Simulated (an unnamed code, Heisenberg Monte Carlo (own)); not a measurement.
# MnO in P6_3mc, not its usual structure: checking a spin model with pencil and paper

Task: from a short table of exchange couplings for MnO in P6_3mc, not its usual structure, derive the molecular field and what follows from it.

Method: PBEsol with U = 4 eV on Mn d; plane-wave spin-polarised DFT, collinear, default PAW files, exchange couplings from one run's states, in the unnamed code.

In doubt: warnings of the run leave room for a lower electronic state (unnamed code), so energies may not be the lowest and differences between runs may mislead.

## Step 1: Starting point

It takes space group P6_3mc (No. 186, hexagonal). The conventional cell has a = 3.372 Å, b = 3.372 Å, c = 5.386 Å, α = 90.00°, β = 90.00°, γ = 120.00°. Nearest to Mn lie 4 O at 1.96 to 2.08 Å. Nearest to O lie 4 Mn at 1.96 to 2.08 Å. Farther neighbours and most contacts between anions are not listed.

## Step 2: Given

Input file input.yaml:

```yaml
crystal:
  lattice:
    - [3.3717, 0.0, 0.0]
    - [-3.3717, 5.8399557078, 0.0]
    - [0.0, 0.0, 5.3855]
  atoms:
    - { symbol: Mn, position: [0.3333333333, 0.3333333334, 0.01096], spin: 3.9 }
    - { symbol: Mn, position: [0.3333333333, 0.8333333333, 0.01096], spin: -3.9 }
    - { symbol: Mn, position: [0.6666666667, 0.1666666666, 0.51096], spin: -3.9 }
    - { symbol: Mn, position: [0.6666666667, 0.6666666666, 0.51096], spin: 3.9 }
    - { symbol: O, position: [0.3333333333, 0.3333333334, 0.37547] }
    - { symbol: O, position: [0.3333333333, 0.8333333333, 0.37547] }
    - { symbol: O, position: [0.6666666667, 0.1666666666, 0.87547] }
    - { symbol: O, position: [0.6666666667, 0.6666666666, 0.87547] }
magnetization:
  spin_polarized: true
kpoints:
  mp_grid: { grid: [10, 5, 6] }
  band_path:
    path:
      - [0.0, 0.0, 0.0]
      - [-0.5, 0.5, 0.0]
      - [-0.5, 1.0, 0.0]
      - [0.0, 0.5, 0.0]
      - [0.0, 0.0, 0.0]
      - [0.0, 0.0, -0.5]
      - [-0.5, 0.5, -0.5]
    npoints: 11
hamiltonian:
  xc: pbesol
  hubbard:
    sites: [{ species: Mn, l: d, u_eff: 4.0, starting_ns: occupation_matrices }]
scf:
  occupations: { method: fermi_dirac, width: 0.05 }
  lower_state_search: "off"
output:
  write_bands: true
  eigenstates:
    nscf_kmesh: { grid: [10, 5, 6] }
    top_band: c84
    exchange_couplings: { magnetic: [{ species: Mn }] }
checkpoint:
  read: ground.run
```

Run with:

```bash
> dft run input.yaml --threads 2 --pin off --max-ram 5120MiB --backend cpu --events-out ev --progress --plain --runs-dir out
```

Numbers of over 12 decimals in the logs are rounded to 6 here.

Output:

```text
[...]
k-point 1 ↑: bands = [... 38 lower, 8.2519, 8.4292, 8.5253, 8.6408, 10.1134, 12.9739, 13.5347, 13.7347, ... 14 higher]
  k-point 2 ↑: bands = [... 38 lower, 8.2755, 8.4586, 8.5737, 8.6374, 10.9700, 12.7852, 13.5012, 13.6315, ... 14 higher]
  k-point 71 ↓: bands = [... 38 lower, 7.5394, 7.5394, 8.2285, 8.2285, 13.2253, 13.2253, 13.4843, 13.4843, ... 14 higher]
Occupation matrices written to <dir>
[key lines of the parts left out:]
SCF converged after 13 iterations
Magnetization: 0.0000 μB (42.0000 up, 42.0000 down)
Free energy (F): -17714.674092 eV
Fermi energy:    9.283706 eV
```

Elapsed: 44 min, on 2 threads of Arm Neoverse V1, shared host; peak memory 2.5 GiB; 88 min of CPU time.

This run about the antiferromagnetic state, at constrained moments, gave the couplings below. The convention is E = −Σ J_ij e_i·e_j over ordered pairs of unit vectors, so every pair counts twice and J > 0 favours parallel moments. The Mn atoms that carry the moments see the same couplings, so one of them stands for all; s is +1 for neighbours whose moment is parallel in this state and −1 for opposed ones.

```tsv
distance (Å)	neighbours z	s	J (meV)
3.32	2	+1	-8.89
3.32	4	-1	-9.56
3.37	4	-1	-8.48
3.37	2	+1	-8.54
```

Shells beyond 3.37 Å are left out: from this cut on the running sum stays, over the next shells, within 2.5 % of the sum out to 8.3 Å, so closeness to the program's value is partly built in; the exercise shows the formula.

## Step 3: The molecular field

In mean field each spin sees h = 2 J₀ m along its own direction, with J₀ = Σ z s J (the 2 comes from counting each pair twice). For classical unit spins m = coth x − 1/x with x = h/k_BT, which is x/3 for small x, so order sets in at k_BT = 2 J₀/3.

| distance (Å) | z × s × J | term (meV) | running J₀ (meV) | 2 J₀/3k_B (K) |
| --- | --- | --- | --- | --- |
| 3.32 | 2 × (+1) × (-8.89) | -17.8 | -17.8 | -138 |
| 3.32 | 4 × (-1) × (-9.56) | 38.2 | 20.5 | 158 |
| 3.37 | 4 × (-1) × (-8.48) | 33.9 | 54.4 | 421 |
| 3.37 | 2 × (+1) × (-8.54) | -17.1 | 37.3 | 289 |

With k_B = 0.08617 meV/K: T = 2 × 37.30 / (3 × 0.08617) = 289 K. The program, summing all shells, gives 287 K.

## Step 4: A check against total energies

The energy of a collinear order is −Σ z s J a spin, with the signs s of that order. Summed by program over every pair out to 8.3 Å, against the free energies of self-consistent runs at a smearing of 0.05 eV (meV a magnetic atom, above «antiferro q=(0,1/2,0) +−−+»; q in fractions of the reciprocal vectors of the smallest cell):

| typed order | from the couplings | self-consistent | largest moment (μB) |
| --- | --- | --- | --- |
| antiferro q=(0,1/2,1/2) +−+− | 19.5 | 18.7 | 3.89 |
| antiferro +− | 30.9 | 32.6 | 3.90 |
| antiferro q=(0,1/2,0) +−+− | 40.5 | 38.6 | 3.90 |
| antiferro q=(0,0,1/2) +−+− | 88.0 | 89.6 | 3.92 |
| ferro ++ | 142 | 146 | 3.94 |

## Step 5: Summary of results

```yaml
j0_from_the_table: 37.3 meV
mean_field_temperature_by_hand: 289 K
mean_field_temperature_of_the_program: 287 K
```

What this shows: The table gives J₀ = 37.3 meV and a mean-field temperature of 289 K, 0.61 % from the program's value. Summed by distance, the neighbours at 3.32 Å support the order most, with 20.5 meV. The negative terms, 2 of 4, work against the order and lower J₀ by 34.9 meV together. The couplings miss the energies of the other orders by up to 5 %; leaving out the last 1 Å of pairs moves the sums by up to 0.124 meV. Fluctuations lower the estimate: 112 K by Monte Carlo (own code), smoothed heat-capacity peak and 118 K by its susceptibility peak, against 287 K in mean field.

What this leaves open: This exercise is set only for crystals whose listed pairs give the program's mean-field value within 4 %, so that agreement is no test of the method. Temperatures are for classical spins of fixed length. The cell is a database entry; whether it is the phase that this substance takes at low temperature was not checked, so the results belong to this structure alone. The program's own search for lower states was off in the run that this rests on.

[Logs and program files are shortened in this print: banners, set-up blocks, solver, clock and traceback lines can be left out without a mark of their own.]

[Logs are printed without paths, hosts, clocks, repeated set-up lines and the standing remarks that a program may print on its own settings, such as how far it seeks lower states.]

[Hosts, paths, dates, database ids (printed as entryN), source tags and the programs' standing remarks are cut or masked in the printed files.]

[Where a cell is said to come from a database of computed structures, the database is the Materials Project.]
